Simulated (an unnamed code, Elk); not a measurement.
# ScF (model structure): what the settings do to the optical spectrum

Aim: to see which settings the spectrum of ScF (model structure) depends on. The structure is a model built here, which may or may not match a known phase. It was built so: All Cl replaced by F and Y replaced by Sc in the R-3m structure of YCl. The cell is first relaxed with the unnamed code.

Calculated with Elk 11.2.3 (patched build); DFT, PBE, all-electron APW+lo, Dirac cores, scalar-relativistic bands, independent-particle optical response without local fields.

Most raw output is cut from this account.

## 1. Set-up

The structure is trigonal, space group R-3m (No. 166). Conventional cell: a = 3.001 Å, b = 3.001 Å, c = 22.011 Å, α = 90.00°, β = 90.00°, γ = 120.00°. Sc has 3 F at 2.20 Å nearest. Nearest to F lie 3 Sc at 2.20 Å. All Cl replaced by F and Y replaced by Sc in the R-3m structure of YCl. Farther neighbours and most contacts between anions are not listed.

Structure file:

```cif
data_structure
_symmetry_space_group_name_H-M 'R-3m:H'
_symmetry_Int_Tables_number 166
_cell_length_a 3.0006
_cell_length_b 3.0006
_cell_length_c 22.0106
_cell_angle_alpha 90.000
_cell_angle_beta 90.000
_cell_angle_gamma 120.000
_cell_volume 171.62
loop_
_atom_site_label
_atom_site_type_symbol
_atom_site_symmetry_multiplicity
_atom_site_Wyckoff_symbol
_atom_site_fract_x
_atom_site_fract_y
_atom_site_fract_z
_atom_site_occupancy
Sc1 Sc 6 c 0.00000 0.00000 0.78317 1
F1 F 6 c 0.66667 0.33333 0.94503 1
```

## 2. Relaxation

The structure was built or cut out here, so it is relaxed before any spectrum is computed.

This step: DFT, PBE, plane-wave PAW, default files, scalar-relativistic, relaxation (unnamed code).

input.yaml reads:

```yaml
crystal:
  lattice:
    - [1.5002774827, 0.8661856085, 7.33685788]
    - [-1.5002774827, 0.8661856085, 7.33685788]
    - [0.0, -1.7323712169, 7.33685788]
  atoms:
    - { symbol: Sc, position: [0.78317, 0.78317, 0.78317] }
    - { symbol: Sc, position: [0.21683, 0.21683, 0.21683] }
    - { symbol: F, position: [0.6117, 0.6117, 0.6117] }
    - { symbol: F, position: [0.3883, 0.3883, 0.3883] }
kpoints:
  mp_grid: { grid: [9, 9, 9] }
scf:
  occupations: { method: fermi_dirac, width: 0.05 }
hamiltonian:
  xc: pbe
output:
  forces: true
  stress: true
relax:
  f_tol: 0.02
  max_steps: 50
  cell: {}
```

Launch:

```
> dft run input.yaml --threads 2 --pin off --max-ram 5120MiB --backend cpu --events-out ev --progress --plain --runs-dir out
```

Run time: 38 s. Hardware: 2 threads of Intel Xeon Platinum 8488C (Sapphire Rapids), shared host; peak memory 0.48 GiB; 72 s of CPU time.

Step by step:

```
step  energy less that of the first step (eV)  largest force component (eV/Å)  pressure (GPa)  volume (Å³)
   1                                   0.0000                          3.3570           14.70        57.21
   2                                  -0.9380                          0.4801            3.17        64.91
   3                                  -1.0360                          0.3141            1.46        67.25
   4                                  -1.0759                          0.0905            0.62        66.93
   5                                  -1.0819                          0.0387            0.33        66.36
   6                                  -1.0812                          0.0633           -0.59        66.60
   7                                  -1.0824                          0.0108            0.01        66.39
   8                                  -1.0835                          0.0049            0.00        66.08
  9*                                  -1.1695                          0.0014            1.94        66.08
  10                                  -1.1803                          0.0163            0.31        67.85
  11                                  -1.1793                          0.0030            0.02        68.36
  12                                  -1.1786                          0.0021           -0.01        68.60
 13*                                  -1.1860                          0.0024            0.04        68.60
  14                                  -1.1856                          0.0027            0.00        68.80
 15*                                  -1.1861                          0.0027            0.01        68.80
```

Relaxation steps marked * repeat the geometry before them on a plane-wave basis chosen anew for their cell, so energy and pressure can jump there. Relaxation step 6 was tried and not accepted.

Forces are held to the 12 operations that the run works with; a distortion that breaks them can't arise in this run.

```
conventional cell, symmetrised  before   after   change
                         a (Å)   3.001   3.317  +10.5 %
                         b (Å)   3.001   3.317  +10.5 %
                         c (Å)  22.011  21.661   -1.6 %
              volume (Å³/atom)   14.30   17.20  +20.3 %
```

The atoms that moved most (Å, as changes of fractional coordinates times the final cell):

```
atom     dx     dy      dz  length
 Sc1  0.000  0.000  -0.188   0.188
 Sc2  0.000  0.000   0.188   0.188
  F4  0.000  0.000   0.064   0.064
  F3  0.000  0.000  -0.064   0.064
```

The relaxed structure:

```cif
data_structure
_symmetry_space_group_name_H-M 'P 1'
_symmetry_Int_Tables_number 1
_cell_length_a 7.4701
_cell_length_b 7.4701
_cell_length_c 7.4701
_cell_angle_alpha 25.655
_cell_angle_beta 25.655
_cell_angle_gamma 25.655
_cell_volume 68.80
loop_
_atom_site_label
_atom_site_type_symbol
_atom_site_fract_x
_atom_site_fract_y
_atom_site_fract_z
_atom_site_occupancy
Sc1 Sc 0.77449 0.77449 0.77449 1
Sc2 Sc 0.22551 0.22551 0.22551 1
F3 F 0.60873 0.60873 0.60873 1
F4 F 0.39127 0.39127 0.39127 1
```

The relaxation ends with a largest force component of 0.0027 eV/Å and a pressure of 0.01 GPa.

## 3. Ground state

The self-consistent density comes first; it also tells whether there is a gap, which decides the occupations and the need for a Drude term.

This step: DFT, PBE, all-electron APW+lo, Dirac cores, scalar-relativistic bands, ground state (Elk 11.2.3 (patched build)).

elk.in reads:

```
tasks
  0
  120

xctype
  20

nempty
  8

lorbcnd
  .true.

rgkmax
  7.0

swidth
  0.0018375

maxscl
  100

epsengy
  1e-05

sppath
  './'

avec
  3.134083709129 1.809464073160 13.644657173117
  -3.134083709129 1.809464073160 13.644657173117
  0.000000000000 -3.618928146226 13.644657173130

atoms
  2
  'Sc.in'
  2
  0.774490986300 0.774490986300 0.774490986300   0.000 0.000 0.000
  0.225509013700 0.225509013700 0.225509013700   0.000 0.000 0.000
  'F.in'
  2
  0.608730220500 0.608730220500 0.608730220500   0.000 0.000 0.000
  0.391269779500 0.391269779500 0.391269779500   0.000 0.000 0.000

ngridk
  7 7 7

vkloff
  0.2500 0.5000 0.6250
```

Launch:

```
> OMP_NUM_THREADS=2 elk
```

This step gave:

* total energy: -1728 Ha
* Fermi energy: 5.192 eV
* DOS at the Fermi level: 6.666 states/eV/cell

There are states at the Fermi level within the smearing, so the occupations stay smeared and the carriers get a Drude term.

## 4. Independent particles

With the density converged, the vertical transitions are summed over the zone.

This step: DFT, PBE, all-electron APW+lo, Dirac cores, scalar-relativistic bands, independent-particle optical response without local fields (Elk 11.2.3 (patched build)).

Edit elk.in of step 3 so:

```diff
@@ -1,4 +1,10 @@
 tasks
-  0
-  120
+  121
+
+optcomp
+  1 1
+  3 3
+
+intraband
+  .true.
 
@@ -17,9 +23,7 @@
 swidth
-  0.0018375
+  0.0036749
 
-maxscl
-  100
-
-epsengy
-  1e-05
+wplot
+  400 100 0
+  0.0 0.73499
```

Launch:

```
> OMP_NUM_THREADS=2 elk
```

This step gave:

| Quantity | Value |
| --- | --- |
| centre of weight of the strongest loss peak in the window | 12.73 eV |
| Drude plasma energy, first axis | 2.196 eV |

The Im ε has structure finer than the step of the table below, so its rows give means over 1 eV, whole bins alone (the curve runs from 0.300 to 20.0 eV). Peaks (eV: height): E ∥ x 2.1: 8.72, 3.1: 6.82, 5.2: 4.30, 10.0: 2.88; E ∥ z 2.0: 8.74, 3.1: 7.73, 10.0: 2.81.

Sum at mesh points, not converged in k. Im ε against photon energy; means over each step:

```
photon energy (eV)  E ∥ x  E ∥ z
                 1   2.27   3.31
                 2   5.48   7.28
                 3   5.80   6.75
                 4   3.30   4.06
                 5   3.80   1.76
                 6   1.96   1.77
                 7   1.27   1.26
                 8   1.80   1.46
                 9   2.17   1.71
                10   2.54   2.52
                11   2.01   2.11
                12  0.872  0.965
                13  0.505  0.518
                14  0.426  0.486
                15  0.478  0.472
                16  0.465  0.488
                17  0.479  0.502
                18  0.534  0.551
                19  0.468  0.445
```

## 5. Broadening, 0.5 eV

In Elk the same width broadens the lines, damps the carriers and smears the Fermi surface, so the Drude weight can move with it.

Edit elk.in of step 4 so:

```diff
@@ -23,3 +23,3 @@
 swidth
-  0.0036749
+  0.0183747
```

Launch:

```
> OMP_NUM_THREADS=2 elk
```

This step gave:

| Quantity | Value |
| --- | --- |
| centre of weight of the strongest loss peak in the window | 12.82 eV |
| Drude plasma energy, first axis | 2.227 eV |

The Im ε, E ∥ x has structure finer than the step of the table below, so its rows give means over 1 eV, whole bins alone (the curve runs from 0.300 to 20.0 eV). Peaks (eV: height): base run 2.1: 8.72, 3.1: 6.82, 5.2: 4.30, 10.0: 2.88; broadening, 0.5 eV 2.3: 4.92, 10.0: 2.24.

The runs together, line E ∥ x. The Im ε, E ∥ x by photon energy; means over each step:

```
photon energy (eV)  base run  broadening, 0.5 eV
                 1      2.27                5.44
                 2      5.48                4.49
                 3      5.80                4.71
                 4      3.30                3.54
                 5      3.80                3.20
                 6      1.96                2.14
                 7      1.27                1.58
                 8      1.80                1.81
                 9      2.17                2.02
                10      2.54                2.18
                11      2.01                1.78
                12     0.872                1.02
                13     0.505               0.640
                14     0.426               0.520
                15     0.478               0.509
                16     0.465               0.496
                17     0.479               0.503
                18     0.534               0.516
                19     0.468               0.464
```

The Drude plasma energy along the first axis goes from 2.20 to 2.23 eV and the centre of weight of the strongest loss peak goes from 12.7 to 12.8 eV.

## 6. Summary of results

| Quantity | Value |
| --- | --- |
| Drude plasma energy, first axis | 2.20 eV |
| centre of weight of the strongest loss peak in the window, first axis | 12.7 eV |

**Reading.** The Drude plasma energy along the first axis moves in “broadening, 0.5 eV” (+1 %). Along x the bare Drude plasma energy is 2.2 eV; Re ε first rises through zero at 0.92 eV, far lower, because interband transitions screen the carriers. The carriers' damping of 0.1 eV is typed, not computed; at 0.8 eV the carriers give 48 % of Im ε along the first axis; the rest comes from the sum over bands, which at low energy also holds close bands and the noise of the mesh. The cell grew by 20 % in the relaxation, which can come from the guessed start or, where layers or molecules are weakly bound, from the missing dispersion term; a larger cell lowers ε. In the base run the sum runs over mesh points 0.32 Å⁻¹ apart with no interpolation, so peaks are partly noise of the mesh, and the Drude plasma energy, a sum over the Fermi surface, isn't converged. Besides steps told in other documents, this task had 3 runs with a known fault of program or setting; those not told in a step above aren't shown.

[Machine, clock and banner lines and Python warnings are left out of the logs.]

[Logs are printed without paths, hosts, clocks, repeated set-up lines and the standing remarks that a program may print on its own settings, such as how far it seeks lower states.]

[Hosts, paths, dates, database ids (printed as entryN), source tags and the programs' standing remarks are cut or masked in the printed files.]
